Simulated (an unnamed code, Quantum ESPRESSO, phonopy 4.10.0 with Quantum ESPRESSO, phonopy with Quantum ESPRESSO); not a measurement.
# Tb (P6_3/mmc): converging finite-displacement phonons

Wanted: convergence of finite-displacement phonons of Tb (P6_3/mmc).

Method: DFT PBEsol, scalar-relativistic, plane waves, PseudoDojo norm-conserving, 4f in core pseudopotentials (first level), in Quantum ESPRESSO 7.5.

## 1. The structure

The structure is hexagonal, space group P6_3/mmc (No. 194). The conventional cell has a = 3.601 Å, b = 3.601 Å, c = 5.694 Å, α = 90.00°, β = 90.00°, γ = 120.00°. Nearest to Tb lie 12 Tb at 3.53 to 3.60 Å.

## 2. A probe with smearing

A cheap run with smearing and empty bands tells whether the crystal has a gap, which sets the smearing width and the k meshes later on.

This step: DFT PBEsol, scalar-relativistic, plane waves, norm-conserving pseudopotentials, 4f in core (unnamed code).

The input, input.yaml:

```yaml
crystal:
  lattice:
    - [3.601, 0.0, 0.0]
    - [-1.8005, 3.11855748, 0.0]
    - [0.0, 0.0, 5.6936]
  atoms:
    - { symbol: Tb, position: [0.33333333, 0.66666667, 0.25] }
    - { symbol: Tb, position: [0.66666667, 0.33333333, 0.75] }
kpoints:
  mp_grid: { grid: [6, 6, 4] }
hamiltonian:
  xc: pbesol
  pseudopotentials:
    kind: nc
    paw: { Tb: "pseudopotentials/pbe/nc/lanthanide_3plus/Tb.nc.paw" }
scf:
  occupations: { method: gaussian, width: 0.1 }
output:
  forces: true
  stress: true
  eigenvalues: true
```

Launch:

```sh
$ dft run input.yaml --threads 4 --pin off --max-ram 9216MiB --backend cpu --events-out ev --progress --plain --runs-dir out
```

Numbers of over 12 decimals in the logs are rounded to 6 here.

The program printed:

```text
Warning: <dir> the record states the generating functional pbe (its physics header spells it `PBE`), which answers neither for hamiltonian.xc's functional nor for the pbesol family's — results may be inconsistent (PPs are generated against a specific XC)
Engine: dft, aarch64-unknown-linux-gnu
Pseudopotentials: kind: nc
Pseudopotential: Tb, nc, valence charge 11, recommended cutoff 680.284656 eV (normal), <dir>
Functional definition: PBEsol
  exchange = pbesol_x
  correlation = pbesol_c
Crystal: 2 atoms, lattice volume = 63.939 Å³
Basis set: ecut = 680.284656 eV, 2599 PW (Γ), exchange–correlation on 64×64×100 points (8 copies of the dense FFT grid, shifted against one another)
Bands: 15, of which v1, the nominal top of the filled ones, is band 11 counted from 1 (10 counted from 0)
Symmetry: 24 space group operations
Space group: P63/mmc (ITA 194), of the structure as read, at distance tolerance 4.0e-5 Å
k-points: 21 of 144
[...]
E_xc         = -580.181641
  E_vxc        = -392.339447  (∫ρ·V_xc dr)
  E_ewald      = -1585.309881
  E_smearing   = -0.025122  (= −TS)
  E_closure    = 0.000000  (closes the sum)
  Σ components = -2315.656622   (vs F -2315.656622, Δ=0.00e0)
--- Forces (eV/Å), atoms counted from 1 ---
  atom   1  Tb     0.00000000     0.00000000     0.00000000
  atom   2  Tb     0.00000000    -0.00000000     0.00000000
  max |Σ_I F_I| component: 6.94e-18 eV/Å
--- Stress (GPa, compression-positive) ---
       -1.775390       0.000000       0.000000
        0.000000      -1.775390       0.000000
        0.000000       0.000000      -2.313395
  P = ⅓ Tr σ = -1.9547 GPa (-19.547 kbar)
--- Band table (eV; the first three rows and the last of 21) ---
  k-point 0: bands = [... 7 lower, -11.8274, 5.3259, 8.0930, 11.6480, 11.9997, 11.9997, 12.2692, 12.6839]
  k-point 1: bands = [... 7 lower, -11.8807, 5.7753, 7.8629, 11.1749, 11.8415, 11.8415, 11.8737, 12.3543]
  k-point 2: bands = [... 7 lower, -11.9217, 6.8881, 6.8881, 11.1802, 11.1802, 11.9162, 11.9162, 11.9162]
  k-point 20: bands = [... 7 lower, -11.9642, 9.6633, 9.6633, 9.8944, 9.8944, 10.8815, 10.8815, 13.1257]
[key lines of the parts left out:]
SCF converged after 6 iterations
Free energy (F): -2315.656622 eV
Fermi energy:    10.314102 eV
```

Wall time 0.53 s (4 threads of Arm Neoverse V2, shared host); peak memory 0.3 GiB; 1.7 s of CPU time.

Worked out from the results:

| Property | Result |
| --- | --- |
| pressure | -1.955 GPa |
| volume per atom | 31.97 Å³ |
| gap on the k-mesh | 0 eV |

No gap opens on this mesh, so smearing is kept; the start stands at -2.0 GPa.

## 3. The level's own cell, Quantum ESPRESSO PBEsol

A level has its own equilibrium cell, which is sought here. Plane waves with 4f in core potentials: the basis doesn't move with the atoms and converges with the cutoff.

This step: DFT PBEsol, scalar-relativistic, plane waves, PseudoDojo norm-conserving, 4f in core pseudopotentials (Quantum ESPRESSO 7.5).

The input, relax.py:

```python
import os
import numpy as np
from ase.io import read, write
from ase.calculators.espresso import Espresso, EspressoProfile
from ase.constraints import FixSymmetry
from ase.optimize import BFGS
from ase.filters import FrechetCellFilter

def calculator(label):
    return Espresso(profile=EspressoProfile(command='mpirun -n 4 pw.x -nk 4', pseudo_dir=os.path.abspath('pseudo')), directory=label,
                    pseudopotentials={'Tb': 'Tb.upf'}, kpts=(15, 15, 8),
                    input_data=dict(ecutwfc=52.0, ecutrho=208.0, occupations='smearing', smearing='fd', degauss=0.00735, conv_thr=1e-10,
                                    mixing_beta=0.7, electron_maxstep=200, tprnfor=True, tstress=True, disk_io='none', input_dft='pbesol'))

atoms = read('POSCAR')
atoms.set_constraint(FixSymmetry(atoms, symprec=1e-3))
atoms.calc = calculator('relax')
opt = BFGS(FrechetCellFilter(atoms), trajectory='relax.traj')
if not opt.run(fmax=0.002, steps=80):
    raise RuntimeError('relaxation not converged')
print('cell', atoms.cell.cellpar().round(4), 'volume per atom', round(atoms.get_volume() / len(atoms), 4))
```

The input, POSCAR:

```
Tb
 1.0000000000000000
     3.6010000000000000    0.0000000000000000    0.0000000000000000
    -1.8005000000000000    3.1185574800000002    0.0000000000000000
     0.0000000000000000    0.0000000000000000    5.6936000000000000
 Tb 
   2
Direct
  0.3333333300000000  0.6666666700000000  0.2500000000000000
  0.6666666700000000  0.3333333299999999  0.7500000000000000
```

Launch:

```sh
$ python relax.py
```

The program printed:

```text
[clock times left out]
Step          Energy          fmax
BFGS:    0    -2315.806195        0.460929
BFGS:    1    -2315.813228        0.383941
BFGS:    2    -2315.829211        0.023274
BFGS:    3    -2315.829230        0.009595
BFGS:    4    -2315.829233        0.008233
BFGS:    5    -2315.829246        0.001780
cell [  3.5378   3.5378   5.5892  90.      90.     120.    ] volume per atom 30.2912
```

The steps of the relaxation:

| step | energy less that of the first step (eV) | volume (Å³) |
| --- | --- | --- |
| 1 | 0.0000 | 63.94 |
| 2 | -0.0070 | 63.36 |
| 3 | -0.0230 | 60.50 |
| 4 | -0.0230 | 60.58 |
| 5 | -0.0230 | 60.59 |
| 6 | -0.0231 | 60.58 |

| conventional cell, symmetrised | before | after | change |
| --- | --- | --- | --- |
| a (Å) | 3.601 | 3.538 | -1.8 % |
| b (Å) | 3.601 | 3.538 | -1.8 % |
| c (Å) | 5.694 | 5.589 | -1.8 % |
| volume (Å³/atom) | 31.97 | 30.29 | -5.2 % |

Final coordinates:

```cif
data_structure
_symmetry_space_group_name_H-M 'P 1'
_symmetry_Int_Tables_number 1
_cell_length_a 3.5378
_cell_length_b 3.5378
_cell_length_c 5.5892
_cell_angle_alpha 90.000
_cell_angle_beta 90.000
_cell_angle_gamma 120.000
_cell_volume 60.58
loop_
_atom_site_label
_atom_site_type_symbol
_atom_site_fract_x
_atom_site_fract_y
_atom_site_fract_z
_atom_site_occupancy
Tb1 Tb 0.33333 0.66667 0.25000 1
Tb2 Tb 0.66667 0.33333 0.75000 1
```

Worked out from the results:

```
volume per atom : 30.29 Å³
```

The cutoff is raised for this step, since the stress converges more slowly than the forces and a low one would shrink the cell.

## 4. Forces on displaced atoms, shift 0.02 Å

At the zone centre all cells move alike, so single atoms of the unit cell are moved, by 0.02 Å along the few directions that symmetry leaves unlike.

The input, forces.py:

```python
import os
import numpy as np
from ase.io import read, write
from ase.calculators.espresso import Espresso, EspressoProfile
from glob import glob

def calculator(label):
    return Espresso(profile=EspressoProfile(command='mpirun -n 4 pw.x -nk 4', pseudo_dir=os.path.abspath('pseudo')), directory=label,
                    pseudopotentials={'Tb': 'Tb.upf'}, kpts=(15, 15, 8),
                    input_data=dict(ecutwfc=42.0, ecutrho=168.0, occupations='smearing', smearing='fd', degauss=0.00735, conv_thr=1e-10,
                                    mixing_beta=0.7, electron_maxstep=200, tprnfor=True, tstress=False, disk_io='none', input_dft='pbesol'))

forces = []
for name in sorted(glob('POSCAR-*')):
    atoms = read(name, format='vasp')
    atoms.calc = calculator(name.replace('POSCAR', 'disp'))
    forces.append(atoms.get_forces())
    print(name, 'energy', round(atoms.get_potential_energy(), 6), 'eV  largest force', round(float(abs(forces[-1]).max()), 5), 'eV/A', flush=True)
np.save('forces.npy', np.array(forces))
```

The input, POSCAR:

```
Tb
 1.0000000000000000
     3.5377955136287738    0.0000000000000000    0.0000000000000000
    -1.7688977318143870    3.0638208026308913    0.0000000000000000
     0.0000000000000000    0.0000000000000000    5.5892064000000001
 Tb 
   2
Direct
  0.3333333333333333  0.6666666666666665  0.2500000000000000
  0.6666666666666666  0.3333333333333333  0.7499999999999999
```

The input, displace.py:

```python
import phonopy
from phonopy.interface.calculator import read_crystal_structure, write_supercells_with_displacements

cell, info = read_crystal_structure('POSCAR', interface_mode='vasp')
ph = phonopy.Phonopy(cell, supercell_matrix=[1, 1, 1], primitive_matrix='P')
ph.generate_displacements(distance=0.02)
write_supercells_with_displacements('vasp', ph.supercell, ph.supercells_with_displacements)
ph.save('phonopy_disp.yaml')
print(len(ph.supercells_with_displacements), 'displaced supercells of', len(ph.supercell), 'atoms')
```

Launch:

```sh
$ python displace.py
$ python forces.py
```

The program printed:

```text
POSCAR-001 energy -2315.806691 eV  largest force 0.05383 eV/A
```

The largest force component is 0.054 eV/Å.

## 5. Force constants by phonopy, shift 0.02 Å

Forces over shifts give the constants, symmetry fills in the rest, and the drift of the forces is removed so that the acoustic modes vanish at Γ.

The input, phonons.py:

```python
import numpy as np
import phonopy

ph = phonopy.load('phonopy_disp.yaml', produce_fc=False, is_nac=False)
f = np.load('forces.npy')
ph.forces = f - f.mean(axis=1, keepdims=True)
ph.produce_force_constants()
ph.symmetrize_force_constants()
ph.run_qpoints([[0, 0, 0]])
print('THz', np.round(ph.qpoints.frequencies[0], 3))
ph.set_irreps([0, 0, 0], degeneracy_tolerance=0.05)
ph.show_irreps()
```

Launch:

```sh
$ python phonons.py
```

The program printed:

```text
THz [0.    0.    0.    1.796 1.796 3.13 ]

-------------------------------
  Irreducible representations
-------------------------------
q-point: [0. 0. 0.]
Point group: 6/mmm
Point group at q-point: 6/mmm

Original rotation matrices:

     1         2         3         4         5         6
 --------  --------  --------  --------  --------  --------
  1  0  0  -1  0  0   1 -1  0  -1  1  0   0 -1  0   0  1  0
  0  1  0   0 -1  0   1  0  0  -1  0  0   1 -1  0  -1  1  0
  0  0  1   0  0 -1   0  0  1   0  0 -1   0  0  1   0  0 -1

     7         8         9        10        11        12
 --------  --------  --------  --------  --------  --------
 -1  0  0   1  0  0  -1  1  0   1 -1  0   0  1  0   0 -1  0
  0 -1  0   0  1  0  -1  0  0   1  0  0  -1  1  0   1 -1  0
  0  0  1   0  0 -1   0  0  1   0  0 -1   0  0  1   0  0 -1

    13        14        15        16        17        18
 --------  --------  --------  --------  --------  --------
  0 -1  0   0  1  0  -1  0  0   1  0  0  -1  1  0   1 -1  0
 -1  0  0   1  0  0  -1  1  0   1 -1  0   0  1  0   0 -1  0
  0  0 -1   0  0  1   0  0 -1   0  0  1   0  0 -1   0  0  1

    19        20        21        22        23        24
 --------  --------  --------  --------  --------  --------
  0  1  0   0 -1  0   1  0  0  -1  0  0   1 -1  0  -1  1  0
  1  0  0  -1  0  0   1 -1  0  -1  1  0   0 -1  0   0  1  0
  0  0 -1   0  0  1   0  0 -1   0  0  1   0  0 -1   0  0  1

Transformation matrix:

 1.000  0.000  0.000
 0.000  1.000  0.000
 0.000  0.000  1.000

Rotation matrices after transformation matrix:

     E         i        C6        S3        C3        S6
 --------  --------  --------  --------  --------  --------
  1  0  0  -1  0  0   1 -1  0  -1  1  0   0 -1  0   0  1  0
  0  1  0   0 -1  0   1  0  0  -1  0  0   1 -1  0  -1  1  0
  0  0  1   0  0 -1   0  0  1   0  0 -1   0  0  1   0  0 -1

    C2        sgh       C3        S6        C6        S3
 --------  --------  --------  --------  --------  --------
 -1  0  0   1  0  0  -1  1  0   1 -1  0   0  1  0   0 -1  0
  0 -1  0   0  1  0  -1  0  0   1  0  0  -1  1  0   1 -1  0
  0  0  1   0  0 -1   0  0  1   0  0 -1   0  0  1   0  0 -1

   C2''       sgv       C2'       sgd      C2''       sgv
 --------  --------  --------  --------  --------  --------
  0 -1  0   0  1  0  -1  0  0   1  0  0  -1  1  0   1 -1  0
 -1  0  0   1  0  0  -1  1  0   1 -1  0   0  1  0   0 -1  0
  0  0 -1   0  0  1   0  0 -1   0  0  1   0  0 -1   0  0  1

    C2'       sgd      C2''       sgv       C2'       sgd
 --------  --------  --------  --------  --------  --------
  0  1  0   0 -1  0   1  0  0  -1  0  0   1 -1  0  -1  1  0
  1  0  0  -1  0  0   1 -1  0  -1  1  0   0 -1  0   0  1  0
  0  0 -1   0  0  1   0  0 -1   0  0  1   0  0 -1   0  0  1

Character table:

  1 (  -0.000): Not found. Try adjusting tolerance value in IRREPS.
    ( 3,   0.0) ( 3, 180.0) ( 2,   0.0) ( 2, 180.0) ( 0,   0.0) ( 0,   0.0)
    ( 1, 180.0) ( 1,   0.0) ( 0,   0.0) ( 0,   0.0) ( 2,   0.0) ( 2, 180.0)
    ( 1, 180.0) ( 1,   0.0) ( 1, 180.0) ( 1,   0.0) ( 1, 180.0) ( 1,   0.0)
    ( 1, 180.0) ( 1,   0.0) ( 1, 180.0) ( 1,   0.0) ( 1, 180.0) ( 1,   0.0)

  4 (   1.796): E2g
    ( 2,   0.0) ( 2,   0.0) ( 1, 180.0) ( 1, 180.0) ( 1, 180.0) ( 1, 180.0)
    ( 2,   0.0) ( 2,   0.0) ( 1, 180.0) ( 1, 180.0) ( 1, 180.0) ( 1, 180.0)
    ( 0,   0.0) ( 0,   0.0) ( 0,   0.0) ( 0,   0.0) ( 0,   0.0) ( 0,   0.0)
    ( 0,   0.0) ( 0,   0.0) ( 0,   0.0) ( 0,   0.0) ( 0,   0.0) ( 0,   0.0)

  6 (   3.130): B1g
    ( 1,   0.0) ( 1,   0.0) ( 1, 180.0) ( 1, 180.0) ( 1,   0.0) ( 1,   0.0)
    ( 1, 180.0) ( 1, 180.0) ( 1,   0.0) ( 1,   0.0) ( 1, 180.0) ( 1, 180.0)
    ( 1, 180.0) ( 1, 180.0) ( 1,   0.0) ( 1,   0.0) ( 1, 180.0) ( 1, 180.0)
    ( 1,   0.0) ( 1,   0.0) ( 1, 180.0) ( 1, 180.0) ( 1,   0.0) ( 1,   0.0)
```

Worked out from the results:

| Quantity | Value |
| --- | --- |
| highest optical zone-centre mode (no LO-TO term) | 104.4 cm⁻¹ |
| lowest optical zone-centre mode | 59.91 cm⁻¹ |

No LO-TO term; unit eigenvectors of the mass-weighted matrix. Modes at Γ:

| mode | frequency (cm⁻¹) |
| --- | --- |
| 1 | 0.0 |
| 2 | 0.0 |
| 3 | 0.0 |
| 4 | 59.9 |
| 5 | 59.9 |
| 6 | 104.4 |

Displacements in mode 5 (59.9 cm⁻¹), the largest set to 1:
```
Tb1  0.00  1.00  0.00
Tb2  0.00 -1.00  0.00
```

Displacements in mode 6 (104.4 cm⁻¹), the largest set to 1:
```
Tb1  0.00  0.00 -1.00
Tb2  0.00  0.00  1.00
```

The lowest optical mode at Γ lies at 60 cm⁻¹.

## 6. Displaced cells, shift 0.001 Å

A small shift can drown in the noise of the forces and a large one picks up anharmonic terms, so the shift is scanned.

forces.py is that of step 4.

POSCAR is that of step 4.

Edit displace.py of step 4 so:

```diff
@@ -5,3 +5,3 @@
 ph = phonopy.Phonopy(cell, supercell_matrix=[1, 1, 1], primitive_matrix='P')
-ph.generate_displacements(distance=0.02)
+ph.generate_displacements(distance=0.001)
 write_supercells_with_displacements('vasp', ph.supercell, ph.supercells_with_displacements)
```

Launch:

```sh
$ python displace.py
$ python forces.py
```

The program printed:

```text
POSCAR-001 energy -2315.807205 eV  largest force 0.0027 eV/A
```

The largest force component is 0.0027 eV/Å; forces this small want a tight SCF.

## 7. From forces to phonons, shift 0.001 Å

phonons.py is that of step 5.

Launch:

```sh
$ python phonons.py
```

The program printed:

```text
THz [0.    0.    0.    1.796 1.796 3.134]

-------------------------------
  Irreducible representations
-------------------------------
q-point: [0. 0. 0.]
Point group: 6/mmm
Point group at q-point: 6/mmm

Original rotation matrices:

     1         2         3         4         5         6
 --------  --------  --------  --------  --------  --------
  1  0  0  -1  0  0   1 -1  0  -1  1  0   0 -1  0   0  1  0
  0  1  0   0 -1  0   1  0  0  -1  0  0   1 -1  0  -1  1  0
  0  0  1   0  0 -1   0  0  1   0  0 -1   0  0  1   0  0 -1

     7         8         9        10        11        12
 --------  --------  --------  --------  --------  --------
[...]
13        14        15        16        17        18
 --------  --------  --------  --------  --------  --------
[...]
19        20        21        22        23        24
[...]
Transformation matrix:

 1.000  0.000  0.000
 0.000  1.000  0.000
 0.000  0.000  1.000

Rotation matrices after transformation matrix:

     E         i        C6        S3        C3        S6
[...]
C2        sgh       C3        S6        C6        S3
[...]
C2''       sgv       C2'       sgd      C2''       sgv
 --------  --------  --------  --------  --------  --------
[...]
C2'       sgd      C2''       sgv       C2'       sgd
 --------  --------  --------  --------  --------  --------
[...]
1  0  0  -1  0  0   1 -1  0  -1  1  0   0 -1  0   0  1  0
  0  0 -1   0  0  1   0  0 -1   0  0  1   0  0 -1   0  0  1

Character table:

  1 (   0.000): Not found. Try adjusting tolerance value in IRREPS.
    ( 3,   0.0) ( 3, 180.0) ( 2,   0.0) ( 2, 180.0) ( 0,   0.0) ( 0,   0.0)
    ( 1, 180.0) ( 1,   0.0) ( 0,   0.0) ( 0,   0.0) ( 2,   0.0) ( 2, 180.0)
    ( 1, 180.0) ( 1,   0.0) ( 1, 180.0) ( 1,   0.0) ( 1, 180.0) ( 1,   0.0)
[...]
4 (   1.796): E2g
[...]
6 (   3.134): B1g
[...]
( 1, 180.0) ( 1, 180.0) ( 1,   0.0) ( 1,   0.0) ( 1, 180.0) ( 1, 180.0)
    ( 1,   0.0) ( 1,   0.0) ( 1, 180.0) ( 1, 180.0) ( 1,   0.0) ( 1,   0.0)
```

The highest optical mode goes from 104.4 cm⁻¹ in the first run to 104.5 cm⁻¹ in the same cell.

## 8. The two compared: Quantum ESPRESSO PBEsol PseudoDojo 42 (own cell), shift 0.02 A and Quantum ESPRESSO PBEsol PseudoDojo 42, shift 0.001 A

Modes are matched by rank at each shared wavevector, so modes of unlike symmetry can be paired where their order differs.

Numbers from this step:

| Quantity | Value |
| --- | --- |
| root-mean-square difference | 0.07 cm⁻¹ |
| largest difference | 0.12 cm⁻¹ |

Mode numbers are those of the first run; the acoustic modes at Γ are left out. Frequencies side by side, by row:

| q (reciprocal lattice) | mode | Quantum ESPRESSO PBEsol PseudoDojo 42 (own cell), shift 0.02 A (cm⁻¹) | Quantum ESPRESSO PBEsol PseudoDojo 42, shift 0.001 A (cm⁻¹) |
| --- | --- | --- | --- |
| 0 0 0 | 4 | 59.91 | 59.9 |
| 0 0 0 | 5 | 59.91 | 59.9 |
| 0 0 0 | 6 | 104.4 | 104.5 |

The largest difference on the solved modes is 0.12 cm⁻¹, 0.11 % of the first level's highest frequency.

## 9. Displaced cells, shift 0.005 Å

forces.py is that of step 6.

POSCAR is that of step 6.

Edit displace.py of step 6 so:

```diff
@@ -5,3 +5,3 @@
 ph = phonopy.Phonopy(cell, supercell_matrix=[1, 1, 1], primitive_matrix='P')
-ph.generate_displacements(distance=0.001)
+ph.generate_displacements(distance=0.005)
 write_supercells_with_displacements('vasp', ph.supercell, ph.supercells_with_displacements)
```

Launch:

```sh
$ python displace.py
$ python forces.py
```

The program printed:

```text
POSCAR-001 energy -2315.807174 eV  largest force 0.01345 eV/A
```

The largest force component is 0.013 eV/Å.

## 10. Force constants by phonopy, shift 0.005 Å

phonons.py is that of step 7.

Launch:

```sh
$ python phonons.py
```

The program printed:

```text
THz [0.    0.    0.    1.796 1.796 3.129]

-------------------------------
  Irreducible representations
-------------------------------
q-point: [0. 0. 0.]
Point group: 6/mmm
Point group at q-point: 6/mmm

Original rotation matrices:

     1         2         3         4         5         6
 --------  --------  --------  --------  --------  --------
  1  0  0  -1  0  0   1 -1  0  -1  1  0   0 -1  0   0  1  0
  0  1  0   0 -1  0   1  0  0  -1  0  0   1 -1  0  -1  1  0
  0  0  1   0  0 -1   0  0  1   0  0 -1   0  0  1   0  0 -1

     7         8         9        10        11        12
 --------  --------  --------  --------  --------  --------
[...]
13        14        15        16        17        18
 --------  --------  --------  --------  --------  --------
[...]
19        20        21        22        23        24
[...]
Transformation matrix:

 1.000  0.000  0.000
 0.000  1.000  0.000
 0.000  0.000  1.000

Rotation matrices after transformation matrix:

     E         i        C6        S3        C3        S6
[...]
C2        sgh       C3        S6        C6        S3
[...]
C2''       sgv       C2'       sgd      C2''       sgv
 --------  --------  --------  --------  --------  --------
[...]
C2'       sgd      C2''       sgv       C2'       sgd
 --------  --------  --------  --------  --------  --------
[...]
1  0  0  -1  0  0   1 -1  0  -1  1  0   0 -1  0   0  1  0
  0  0 -1   0  0  1   0  0 -1   0  0  1   0  0 -1   0  0  1

Character table:

  1 (  -0.000): Not found. Try adjusting tolerance value in IRREPS.
    ( 3,   0.0) ( 3, 180.0) ( 2,   0.0) ( 2, 180.0) ( 0,   0.0) ( 0,   0.0)
    ( 1, 180.0) ( 1,   0.0) ( 0,   0.0) ( 0,   0.0) ( 2,   0.0) ( 2, 180.0)
    ( 1, 180.0) ( 1,   0.0) ( 1, 180.0) ( 1,   0.0) ( 1, 180.0) ( 1,   0.0)
[...]
4 (   1.796): E2g
[...]
6 (   3.129): B1g
[...]
( 1, 180.0) ( 1, 180.0) ( 1,   0.0) ( 1,   0.0) ( 1, 180.0) ( 1, 180.0)
    ( 1,   0.0) ( 1,   0.0) ( 1, 180.0) ( 1, 180.0) ( 1,   0.0) ( 1,   0.0)
```

The highest optical mode goes from 104.4 cm⁻¹ in the first run to 104.4 cm⁻¹ in the same cell.

(Part 1 of 2 ends here.)

[Host names and launcher messages were left out of these logs when they were recorded.]

[Logs are printed without paths, hosts, clocks, repeated set-up lines and the standing remarks that a program may print on its own settings, such as how far it seeks lower states.]

[Hosts, paths, dates, database ids (printed as entryN), source tags and the programs' standing remarks are cut or masked in the printed files.]
